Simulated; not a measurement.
## Charge state −1 of Br_O in SrO (Fm-3m)

Wanted: the geometry of Br_O at charge −1 in SrO (Fm-3m), and the states that it brings. We take a cell of 54 host atoms with 1 O taken out and 1 Br put in.

Method: plane-wave PAW DFT, r2SCAN; relaxation and single points of a defect supercell at fixed charge in a uniform background.

**1. Set-up**

The cell holds 54 atoms: 27 Sr, 26 O and 1 Br. Its edges and angles: a = 10.947 Å, b = 10.947 Å, c = 10.947 Å, α = 60.0°, β = 60.0°, γ = 60.0°. It derives from SrO (space group Fm-3m). Nearest the centre at fractional (0.667, 0.667, 0.333): Br52 at 0.00 Å, Sr27 at 2.58 Å, Sr33 at 2.58 Å, Sr31 at 2.58 Å, Sr43 at 2.58 Å, Sr45 at 2.58 Å, Sr49 at 2.58 Å, O46 at 3.65 Å. The cell carries charge −1.

As a file:

```xyz
54
Lattice="0.0000 7.7404 7.7404 7.7404 0.0000 7.7404 7.7404 7.7404 0.0000" Properties=species:S:1:pos:R:3 pbc="T T T"
Sr    2.5801    2.5801    2.5801
O     0.0000    0.0000    0.0000
Sr    5.1603    5.1603    2.5801
O     2.5801    2.5801    0.0000
Sr    7.7404    7.7404    2.5801
O     5.1603    5.1603    0.0000
Sr    5.1603    2.5801    5.1603
O     2.5801    0.0000    2.5801
Sr    7.7404    5.1603    5.1603
O     5.1603    2.5801    2.5801
Sr   10.3205    7.7404    5.1603
O     7.7404    5.1603    2.5801
Sr    7.7404    2.5801    7.7404
O     5.1603    0.0000    5.1603
Sr   10.3205    5.1603    7.7404
O     7.7404    2.5801    5.1603
Sr   12.9007    7.7404    7.7404
O    10.3205    5.1603    5.1603
Sr    2.5801    5.1603    5.1603
O     0.0000    2.5801    2.5801
Sr    5.1603    7.7404    5.1603
O     2.5801    5.1603    2.5801
Sr    7.7404   10.3205    5.1603
O     5.1603    7.7404    2.5801
Sr    5.1603    5.1603    7.7404
O     2.5801    2.5801    5.1603
Sr    7.7404    7.7404    7.7404
O     5.1603    5.1603    5.1603
Sr   10.3205   10.3205    7.7404
O     7.7404    7.7404    5.1603
Sr    7.7404    5.1603   10.3205
O     5.1603    2.5801    7.7404
Sr   10.3205    7.7404   10.3205
O     7.7404    5.1603    7.7404
Sr   12.9007   10.3205   10.3205
O    10.3205    7.7404    7.7404
Sr    2.5801    7.7404    7.7404
O     0.0000    5.1603    5.1603
Sr    5.1603   10.3205    7.7404
O     2.5801    7.7404    5.1603
Sr    7.7404   12.9007    7.7404
O     5.1603   10.3205    5.1603
Sr    5.1603    7.7404   10.3205
O     2.5801    5.1603    7.7404
Sr    7.7404   10.3205   10.3205
O     5.1603    7.7404    7.7404
Sr   10.3205   12.9007   10.3205
O     7.7404   10.3205    7.7404
Sr    7.7404    7.7404   12.9007
O     5.1603    5.1603   10.3205
Sr   10.3205   10.3205   12.9007
Br    7.7404    7.7404   10.3205
Sr   12.9007   12.9007   12.9007
O    10.3205   10.3205   10.3205
```

Known beforehand: the electronic dielectric constant, 3.86, and the static one, 21.43, computed on the host (DFPT, PBEsol, on the r2SCAN cell), and a cell off the functional's own equilibrium shifts the ionic part.

The cell's shortest repeat is 10.9 Å.

The total moment is held at 2 μB.

**2. Relaxation, r2SCAN**

Each atom starts 0.05 Å or so off its site in a random direction: a symmetric start keeps its symmetry, and would miss off-centre moves and Jahn–Teller distortions. Forces are taken at one point at (¼, ¼, ¼). The cell holds 1 electron more than the neutral one, with a uniform background that keeps it neutral on the whole. The moment is locked at 2 μB to get this spin state; other moments, where tried, are runs of their own.

Contents of qm1_M2.relax/input.yaml:

```yaml
crystal:
  lattice:
    - [0.0, 2.58013597, 2.58013597]
    - [2.58013597, 0.0, 2.58013597]
    - [2.58013597, 2.58013597, 0.0]
  atoms:
    - { symbol: Sr, position: [0.5, 0.5, 0.5] }
    - { symbol: O, position: [0.0, 0.0, 0.0] }
  supercell: [3, 3, 3]
  defects: [{ substitution: { at: 51, symbol: Br } }]
total_charge: -1
basis:
  ecutwfc: 500
  xc_grid: 2
hamiltonian:
  xc: r2scan
  pseudopotentials: { kind: paw, paw: { folder: soft_1 } }
kpoints:
  mp_grid: { grid: [1, 1, 1], shift: [0.25, 0.25, 0.25] }
magnetization:
  spin_polarized: true
  initial_magnetization: 2
  spin_locking: { lock_magnetization: hard }
scf:
  occupations: { method: fixed }
  max_iter: 80
output:
  forces: true
  charged_corrections: { epsilon: 3.86, static_epsilon: 21.43 }
relax:
  f_tol: 0.02
  max_steps: 80
  random_displacement: { amplitude: 0.05, seed: 1017 }
checkpoint:
  write: "../qm1_M2.relax.run"
  compress: false
  write_wavefunctions: true
  write_every: 100000
```

Started as:

```console
dft run input.yaml --threads 4 --pin off --max-ram 15073MiB --backend cpu --events-out ev --progress --plain --runs-dir out
```

Numbers of over 12 decimals in the logs are rounded to 6 here.

Output:

```text
[... repeated set-up lines and file paths are left out, and long positions are rounded to six places ...]
Warning: This run holds its total moment fixed (magnetization.spin_locking.lock_magnetization: hard) and mixes its density by anderson or broyden (scf.mixing.algorithm, typed or taken by auto). [...]
Engine: dft, aarch64-unknown-linux-gnu
Pseudopotentials: kind: paw
Pseudopotential: Sr, paw, valence charge 10, recommended cutoff 500 eV (meta_gga), soft_1/Sr.paw
Pseudopotential: O, paw, valence charge 6, recommended cutoff 500 eV (meta_gga), soft_1/O.paw
Pseudopotential: Br, paw, valence charge 7, recommended cutoff 500 eV (meta_gga), soft_1/Br.paw
Functional definition: r2SCAN
  parameter k0 = 0.174
  parameter k1 = 0.065
  parameter a1 = 4.9479
  exchange = r2scan_x(k0 = k0, k1 = k1, a1 = a1)
  correlation = r2scan_c
Crystal: 54 atoms, lattice volume = 927.516 Å³
Basis set: ecut = 500 eV, 23505 PW (Γ), exchange–correlation on 160×160×160 points (8 copies of the dense FFT grid, shifted against one another)
Bands: 272, of which v1, the nominal top of the filled ones, is band 217 counted from 1 (216 counted from 0)
Symmetry: 1 space group operations
k-points: 1
Non-local potential: Sr, projectors of the file, l = 0: 3, l = 1: 2, l = 2: 2
Non-local potential: O, projectors of the file, l = 0: 2, l = 1: 2, l = 2: 1
Non-local potential: Br, projectors of the file, l = 0: 2, l = 1: 2, l = 2: 2
PAW form: soft (Blöchl's): semilocal exchange-correlation on the pseudo side does not see the compensation charge
PAW frozen core: Sr, regenerated for the run's functional (the file was generated under x = pbe(κ = 0.804, μ = 0.219515), c = pbe(β = 0.066725))
PAW frozen core: O, regenerated for the run's functional (the file was generated under x = pbe(κ = 0.804, μ = 0.219515), c = pbe(β = 0.066725))
PAW frozen core: Br, regenerated for the run's functional (the file was generated under x = pbe(κ = 0.804, μ = 0.219515), c = pbe(β = 0.066725))
PAW one-centre angular grid: Sr, 302 points (default); XC on 160 Gauss nodes
PAW one-centre angular grid: O, 302 points (default); XC on 160 Gauss nodes
PAW one-centre angular grid: Br, 302 points (default); XC on 160 Gauss nodes
Initial density: superposition of atomic densities (chi_scale 0.1, normalization cell, long waves kept (reshape's long-wave potential 0.07 eV rms))
Starting moments: Σ|m| = 2 μB on 54 of 54 sites
Initial wavefunctions: pseudopotential atomic-orbital guess
Functional: x = r2scan, c = r2scan; τ floored in thin density (d = 2e-4 eV/Å³)
SCF iter   1: F=—  HF=-113638.861766 eV  |F-HF|=—  |Δ(HF+E_count)|=         —  Δρ=4.00e-2 (↑4.00e-2 ↓3.87e-2)  dr2=4.51e1  dr2_τ=4.98e-1  dr2_m=4.32e-2  M=2.000 μB ∫|m|=2.010 μB  β_m=1.20  ethr=3.10e-3  ⟨swp⟩=13.0  Hψ=3353  notcnv=0  defer=104
preconditioner: auto → Resta (q_TF=auto, 2.404 Å⁻¹)  ε∞=3.2  [insulator: Δε(μ)=0.024 eV  Ē_g=16.054 eV  n_scr=228 (ndim 8)  ℏωp=23.8 eV  f_vac=0.000  ε∞_Penn≈3.2]
spin=Collinear: Resta preconditioning applied to the charge; magnetization (m = ρ↑ − ρ↓) channel mixes plain (no charge-response kernel on spin).
SCF iter   2: F=—  HF=-113635.750186 eV  |F-HF|=—  |Δ(HF+E_count)|=    3.11e0  Δρ=1.54e-2 (↑1.54e-2 ↓1.54e-2)  dr2=8.88e0  dr2_τ=1.91e-1  dr2_m=2.22e-3  M=2.000 μB ∫|m|=2.174 μB  β_m=1.20  ethr=3.10e-3  ⟨swp⟩=5.0  Hψ=965  notcnv=0  defer=104  κ⁻¹=1.0e0(r=1)
SCF iter   3: F=—  HF=-113636.156884 eV  |F-HF|=—  |Δ(HF+E_count)|=   4.07e-1  Δρ=9.96e-3 (↑9.96e-3 ↓9.80e-3)  dr2=4.24e0  dr2_τ=3.45e-2  dr2_m=3.82e-4  M=2.000 μB ∫|m|=2.157 μB  β_m=1.20  ethr=2.05e-3  ⟨swp⟩=2.0  Hψ=592  notcnv=0  defer=103  κ⁻¹=2.9e-2(r=2)
SCF iter   4: F=—  HF=-113637.411439 eV  |F-HF|=—  |Δ(HF+E_count)|=    1.25e0  Δρ=3.62e-3 (↑3.45e-3 ↓3.62e-3)  dr2=5.41e-1  dr2_τ=4.38e-3  dr2_m=9.41e-4  M=2.000 μB ∫|m|=2.124 μB  β_m=1.20  ethr=9.76e-4  ⟨swp⟩=3.5  Hψ=927  notcnv=0  defer=103  κ⁻¹=7.1e-3(r=3)
SCF iter   5: F=—  HF=-113637.496735 eV  |F-HF|=—  |Δ(HF+E_count)|=   8.53e-2  Δρ=1.92e-3 (↑1.92e-3 ↓1.84e-3)  dr2=9.46e-2  dr2_τ=1.37e-3  dr2_m=1.11e-4  M=2.000 μB ∫|m|=2.153 μB  β_m=1.20  ethr=1.25e-4  ⟨swp⟩=4.5  Hψ=982  notcnv=0  defer=106  κ⁻¹=6.7e-4(r=4)
SCF iter   6: F=—  HF=-113637.525841 eV  |F-HF|=—  |Δ(HF+E_count)|=   2.91e-2  Δρ=6.46e-4 (↑6.02e-4 ↓6.46e-4)  dr2=1.04e-2  dr2_τ=1.82e-4  dr2_m=2.03e-4  M=2.000 μB ∫|m|=2.181 μB  β_m=1.20  ethr=2.18e-5  ⟨swp⟩=4.5  Hψ=843  notcnv=0  defer=106  κ⁻¹=2.1e-4(r=5)
SCF iter   7: F=—  HF=-113637.530629 eV  |F-HF|=—  |Δ(HF+E_count)|=   4.79e-3  Δρ=2.47e-4 (↑2.26e-4 ↓2.47e-4)  dr2=1.70e-3  dr2_τ=3.50e-5  dr2_m=1.53e-5  M=2.000 μB ∫|m|=2.175 μB  β_m=1.20  ethr=2.40e-6  ⟨swp⟩=3.0  Hψ=1077  notcnv=0  defer=106  κ⁻¹=4.3e-5(r=6)
SCF iter   8: F=—  HF=-113637.533049 eV  |F-HF|=—  |Δ(HF+E_count)|=   2.42e-3  Δρ=1.32e-4 (↑1.32e-4 ↓1.30e-4)  dr2=3.90e-4  dr2_τ=1.08e-5  dr2_m=8.20e-6  M=2.000 μB ∫|m|=2.170 μB  β_m=1.20  ethr=3.92e-7  ⟨swp⟩=3.0  Hψ=931  notcnv=0  defer=106  κ⁻¹=1.1e-5(r=7)
SCF iter   9: F=—  HF=-113637.533259 eV  |F-HF|=—  |Δ(HF+E_count)|=   2.10e-4  Δρ=8.82e-5 (↑8.82e-5 ↓7.66e-5)  dr2=2.28e-4  dr2_τ=2.98e-6  dr2_m=2.47e-6  M=2.000 μB ∫|m|=2.170 μB  β_m=1.20  ethr=8.99e-8  ⟨swp⟩=3.0  Hψ=771  notcnv=0  defer=106  κ⁻¹=1.1e-6(r=8)
SCF iter  10: F=—  HF=-113637.533301 eV  |F-HF|=—  |Δ(HF+E_count)|=   4.16e-5  Δρ=5.83e-5 (↑5.83e-5 ↓5.43e-5)  dr2=1.14e-4  dr2_τ=1.55e-6  dr2_m=5.87e-7  M=2.000 μB ∫|m|=2.170 μB  β_m=1.20  ethr=5.26e-8  ⟨swp⟩=3.0  Hψ=771  notcnv=0  defer=106  κ⁻¹=3.4e-6(r=8)
SCF iter  11: F=—  HF=-113637.533320 eV  |F-HF|=—  |Δ(HF+E_count)|=   1.93e-5  Δρ=2.68e-5 (↑2.50e-5 ↓2.68e-5)  dr2=2.19e-5  dr2_τ=4.17e-7  dr2_m=3.11e-7  M=2.000 μB ∫|m|=2.169 μB  β_m=1.20  ethr=2.63e-8  ⟨swp⟩=3.5  Hψ=861  notcnv=0  defer=106  κ⁻¹=2.7e-6(r=8)
SCF iter  12: F=—  HF=-113637.533331 eV  |F-HF|=—  |Δ(HF+E_count)|=   1.07e-5  Δρ=1.10e-5 (↑1.10e-5 ↓1.09e-5)  dr2=2.89e-6  dr2_τ=6.12e-8  dr2_m=1.97e-7  M=2.000 μB ∫|m|=2.169 μB  β_m=1.20  ethr=2.30e-9  ⟨swp⟩=6.0  Hψ=1807  notcnv=0  κ⁻¹=9.0e-6(r=8)
SCF iter  13: F=—  HF=-113637.533332 eV  |F-HF|=—  |Δ(HF+E_count)|=   1.06e-6  Δρ=8.11e-6 (↑8.11e-6 ↓6.56e-6)  dr2=1.62e-6  dr2_τ=2.47e-8  dr2_m=6.33e-8  M=2.000 μB ∫|m|=2.169 μB  β_m=1.20  ethr=6.67e-10  ⟨swp⟩=5.5  Hψ=1480  notcnv=0  κ⁻¹=4.9e-6(r=8)
SCF iter  14: F=-113637.533333 eV  HF=-113637.533333 eV  |F-HF|=1.76e-7  |Δ(HF+E_count)|=   8.21e-7  Δρ=3.18e-6 (↑3.18e-6 ↓3.05e-6)  dr2=2.59e-7  dr2_τ=4.97e-9  dr2_m=1.33e-8  M=2.000 μB ∫|m|=2.169 μB  ethr=3.74e-10  ⟨swp⟩=5.5  Hψ=1508  notcnv=0
SCF 1 converged in 14 iterations: F = -113637.533333 eV  dr2 = 2.59e-7
[...]
SCF iter   2: F=—  HF=-113640.578728 eV  |F-HF|=—  |Δ(HF+E_count)|=   1.63e-3  Δρ=1.10e-4 (↑1.09e-4 ↓1.10e-4)  dr2=4.26e-4  dr2_τ=5.51e-6  dr2_m=1.43e-7  M=2.000 μB ∫|m|=2.275 μB  β_m=1.20  ethr=3.01e-7  ⟨swp⟩=2.0  Hψ=1017  notcnv=0  defer=105  κ⁻¹=1.0e0(r=1)
SCF iter   3: F=—  HF=-113640.578621 eV  |F-HF|=—  |Δ(HF+E_count)|=   1.08e-4  Δρ=6.35e-5 (↑6.33e-5 ↓6.35e-5)  dr2=1.27e-4  dr2_τ=1.36e-6  dr2_m=1.76e-8  M=2.000 μB ∫|m|=2.275 μB  β_m=1.20  ethr=9.81e-8  ⟨swp⟩=2.5  Hψ=775  notcnv=0  defer=103  κ⁻¹=3.3e-2(r=2)
SCF iter   4: F=—  HF=-113640.578627 eV  |F-HF|=—  |Δ(HF+E_count)|=   6.78e-6  Δρ=2.16e-5 (↑2.13e-5 ↓2.16e-5)  dr2=1.23e-5  dr2_τ=2.47e-7  dr2_m=1.38e-8  M=2.000 μB ∫|m|=2.275 μB  β_m=1.20  ethr=2.93e-8  ⟨swp⟩=2.0  Hψ=773  notcnv=0  defer=97  κ⁻¹=2.4e-3(r=3)
SCF iter   5: F=—  HF=-113640.580365 eV  |F-HF|=—  |Δ(HF+E_count)|=   1.74e-3  Δρ=1.10e-5 (↑1.09e-5 ↓1.10e-5)  dr2=3.91e-6  dr2_τ=5.05e-8  dr2_m=1.65e-9  M=2.000 μB ∫|m|=2.275 μB  β_m=1.20  ethr=2.83e-9  ⟨swp⟩=2.0  Hψ=784  notcnv=0  defer=95  κ⁻¹=2.3e-4(r=4)
SCF iter   6: F=—  HF=-113640.580365 eV  |F-HF|=—  |Δ(HF+E_count)|=   1.35e-7  Δρ=2.53e-6 (↑2.39e-6 ↓2.53e-6)  dr2=2.32e-7  dr2_τ=3.59e-9  dr2_m=5.49e-9  M=2.000 μB ∫|m|=2.275 μB  β_m=1.20  ethr=9.00e-10  ⟨swp⟩=2.5  Hψ=754  notcnv=0  defer=95  κ⁻¹=2.6e-5(r=5)
SCF iter   7: F=-113640.580365 eV  HF=-113640.580365 eV  |F-HF|=5.75e-9  |Δ(HF+E_count)|=   4.25e-9  Δρ=2.01e-6 (↑2.01e-6 ↓1.96e-6)  dr2=8.53e-8  dr2_τ=1.69e-9  dr2_m=3.30e-10  M=2.000 μB ∫|m|=2.275 μB  ethr=2.30e-11  ⟨swp⟩=4.5  Hψ=1748  notcnv=0
SCF 6 converged in 7 iterations: F = -113640.580365 eV  dr2 = 8.53e-8
relax step   6: F+E_penalty+E_count = -113640.58036490 eV  Δ(F+E_penalty+E_count) = -1.423e-3 eV  max|allowed force component| = 5.062e-3 eV/Å  Δτ_max = 0.0062 Å  (7 SCF iters, accepted)
NSCF: frozen V_eff on 1 k-points
the band table was solved once a step of the walk had ended and its energy, with any forces and stress, was formed, with the checks that follow a solve (2904 applications of the Hamiltonian). They found nothing against the state; [...]
iter 1 solved again at ethr=1.97e-11 eV; its pass at ethr=3.10e-3 eV (dr2=8.53e-8 eV) is discarded
SCF iter   1: F=—  HF=-113640.580365 eV  |F-HF|=—  |Δ(HF+E_count)|=         —  Δρ=2.01e-6 (↑2.01e-6 ↓1.96e-6)  dr2=8.53e-8  dr2_τ=1.69e-9  dr2_m=3.30e-10  M=2.000 μB ∫|m|=2.275 μB  β_m=1.20  ethr=1.97e-11  ⟨swp⟩=1.0  Hψ=1510  notcnv=0
SCF iter   2: F=-113640.580365 eV  HF=-113640.580365 eV  |F-HF|=7.92e-9  |Δ(HF+E_count)|=   7.55e-9  Δρ=1.45e-6 (↑1.44e-6 ↓1.45e-6)  dr2=4.73e-8  dr2_τ=8.67e-10  dr2_m=2.09e-11  M=2.000 μB ∫|m|=2.275 μB  ethr=1.96e-11  ⟨swp⟩=3.0  Hψ=1230  notcnv=0
SCF 7 converged in 2 iterations: F = -113640.580365 eV  dr2 = 4.73e-8
NSCF: frozen V_eff on 1 k-points
the band table was solved once a step of the walk had ended and its energy, with any forces and stress, was formed, with the checks that follow a solve (1945 applications of the Hamiltonian). They found nothing against the state; [...]
SCF converged after 2 iterations
Stability not checked: this state was not tested for a lower state beside it, because the mixer in use, unlike msr1, does not test its closes by its own steps (another_mixer; see scf.mixing.algorithm and scf.lower_state_search)
Magnetization: 2.0000 μB (218.0000 up, 216.0000 down)
Absolute magnetization: 2.2633 μB (∫|ρ↑−ρ↓|, with the PAW one-centre terms)
Spin contamination: 0.0011 ħ² per cell (⟨S²⟩ above its minimum at these occupations)
Per-site moments (μB) at R_I (Å): [(0.019086, 1.058933), (-0.00236203, 0.983558), (0.019102, 1.058969), [... 51 left out ...]
Free energy (F): -113640.580365 eV
Harris-Foulkes:  -113640.580365 eV  (|F-HF|=7.92e-9)
Internal energy: -113640.580365 eV  (E = F + TS)
E sigma→0 (E₀):  -113640.580365 eV
Fermi energy:    11.767962 (↑ 11.767962, ↓ 7.621345) eV
--- Per-component energies (eV) ---
  E_band       = -1831.936520
  E_kinetic    = 10954.627043
  E_local      = -23743.568837  (includes V_loc(G=0)·N_el)
  E_nonlocal   = 7673.618265
  E_hartree    = 6340.387904
  E_xc         = -6557.156305
  E_vxc        = -7485.189085  (∫ρ·V_xc dr)
  E_paw        = -79833.051531  (= ΣΔE_a)
  E_vpaw       = -2337.772662  (= ΣTr[D̂ρ^β])
  E_aug_tail   = 0.007230  (compensation charges beyond the density's cutoff)
  E_vtau       = 425.565478  (kinetic-family band-sum trace: ∫τ·v_τ [+ j·A + Jᵃ·Aᵃ] dr)
  E_ewald      = -28470.512494
  E_core_change = -4.931640  (= ΣΔE_core)
  E_smearing   = -0.000000  (= −TS)
  E_closure    = 0.000000  (closes the sum)
  E_deformation_potential = -18.773295  (in the stress; not in F)
  Σ components = -113640.580365   (vs F -113640.580365, Δ=0.00e0)
--- Forces (eV/Å), atoms counted from 1 ---
  atom   1  Sr     0.00058973     0.00084734     0.00025451
  atom   2  O      0.00187674     0.00000503    -0.00380278
  [... 24 atoms left out ...]
  atom  27  Sr     0.00279217    -0.00169321    -0.00021461
  [... 3 atoms left out ...]
  atom  31  Sr     0.00060013    -0.00122611    -0.00315273
  [... 1 atom left out ...]
  atom  33  Sr    -0.00150215     0.00014979    -0.00099185
  [... 2 atoms left out ...]
  atom  36  O      0.00151893     0.00034332    -0.00282193
  [... 6 atoms left out ...]
  atom  43  Sr     0.00168881     0.00008022     0.00252799
  [... 1 atom left out ...]
  atom  45  Sr    -0.00033783     0.00071196     0.00110439
  [... 2 atoms left out ...]
  atom  48  O      0.00010576    -0.00014142     0.00068863
  atom  49  Sr    -0.00186586     0.00239369     0.00224122
  [... 2 atoms left out ...]
  atom  52  Br     0.00035109     0.00137841    -0.00114659
  [... 1 atom left out ...]
  atom  54  O      0.00124567     0.00099065     0.00016565
  max |Σ_I F_I| component: 7.20e-3 eV/Å
--- Charged-cell corrections in eV (Makov–Payne, q = -1.000 e, ε = 21.430) ---
  F (periodic)     = -113640.580365  (uncorrected; the corrections below are reported, never added to it)
  E_corr1          = +0.099502  (monopole, q²α_M/2εL)
  F Makov-Payne    = -113640.480863  (F + E_corr1; no measured alignment; for a localised charge, not one spread in a band: unchecked)
  no potential alignment in this run, which stands beside a crystal: run the host's input off dft write-host-input, and read the two finished runs by dft place-levels (neither reads a slab, a wire or a sheet, whose cell leaves a vacuum)
--- Band table (eV) ---
  k-point 0 ↑: bands = ["-25.7131", "-25.6805", "-25.6738", "-25.6732", [... 264 left out ...] "15.6779", "15.8149", "16.0295", "16.0475"]
  k-point 0 ↓: bands = ["-25.6882", "-25.6553", "-25.6485", "-25.6479", [... 264 left out ...] "15.7345", "15.8752", "16.0913", "16.1341"]
--- Relaxed structure (6 steps of the walk, 6 accepted, 0 SCFs on fresh bases) ---
  F+E_penalty+E_count = -113640.58036490 eV   max|allowed force component| = 5.062e-3 eV/Å
  atoms:
    - { symbol: Sr, position: [0.166704, 0.166566, 0.168570] }
    - { symbol: O, position: [0.004056, 0.003885, -0.003396] }
    [... 24 atoms left out ...]
    - { symbol: Sr, position: [0.484232, 0.483956, 0.517274] }
    [... 3 atoms left out ...]
    - { symbol: Sr, position: [0.484213, 0.850545, 0.150756] }
    [... 1 atom left out ...]
    - { symbol: Sr, position: [0.483542, 0.849945, 0.516683] }
    [... 2 atoms left out ...]
    - { symbol: O, position: [0.333168, 0.666996, 0.667661] }
    [... 6 atoms left out ...]
    - { symbol: Sr, position: [0.850595, 0.483969, 0.150842] }
    [... 1 atom left out ...]
    - { symbol: Sr, position: [0.849994, 0.483392, 0.516723] }
    [... 2 atoms left out ...]
    - { symbol: O, position: [0.667111, 0.332932, 0.667752] }
    - { symbol: Sr, position: [0.849934, 0.849964, 0.150212] }
    [... 2 atoms left out ...]
    - { symbol: Br, position: [0.667083, 0.666973, 0.333738] }
    [... 1 atom left out ...]
    - { symbol: O, position: [0.667763, 0.667622, 0.666742] }
```

The job ended after 4.6 min (4 threads of Arm Neoverse V2, shared host; peak memory 3.8 GiB).

Relaxation path:

| step | energy less that of the first step (eV) | largest force component (eV/Å) |
| --- | --- | --- |
| 1 | 0.0000 | 4.6899 |
| 2 | -2.5888 | 1.1744 |
| 3 | -3.0285 | 0.1439 |
| 4 | -3.0366 | 0.0853 |
| 5 | -3.0456 | 0.0363 |
| 6 | -3.0470 | 0.0051 |

The atoms that moved most (Å, from the sites as typed, ahead of the random displacement, the mean shift of all atoms taken out):

| atom | dx | dy | dz | length |
| --- | --- | --- | --- | --- |
| Sr33 | 0.252 | -0.005 | -0.004 | 0.252 |
| Sr43 | -0.252 | 0.005 | 0.004 | 0.252 |
| Sr45 | -0.005 | 0.252 | -0.005 | 0.252 |
| Sr31 | 0.005 | -0.252 | 0.005 | 0.252 |
| Sr27 | 0.004 | 0.005 | -0.252 | 0.252 |
| Sr49 | -0.004 | -0.005 | 0.252 | 0.252 |
| O24 | 0.056 | -0.002 | -0.002 | 0.056 |
| O12 | -0.002 | 0.056 | -0.001 | 0.056 |

The largest force component ends at 0.0051 eV/Å, within the tolerance of 0.02 eV/Å. The energy fell by 3.05 eV, counted from the randomly displaced start.

Neighbours of Br52 at the end:

| atom | distance (Å) |
| --- | --- |
| Sr49 | 2.832 |
| Sr31 | 2.832 |
| Sr27 | 2.832 |
| Sr45 | 2.832 |
| Sr43 | 2.832 |
| Sr33 | 2.832 |
| O34 | 3.652 |
| O50 | 3.652 |
| O46 | 3.652 |
| O16 | 3.652 |
| O40 | 3.652 |
| O54 | 3.653 |
| O14 | 3.655 |
| O22 | 3.655 |
| O36 | 3.655 |
| O10 | 3.655 |

[end of part 1 of 2]

[Logs are printed without paths, hosts, clocks, repeated set-up lines and the standing remarks that a program may print on its own settings, such as how far it seeks lower states.]

[Hosts, paths, dates, database ids (printed as entryN), source tags and the programs' standing remarks are cut or masked in the printed files.]

[A defect's name tells the site on which it was built; relaxed atoms can leave that site.]

[For some hosts the program warned that the k-mesh of the response run may be too coarse for force constants and the static dielectric constant; such warnings are not shown here.]
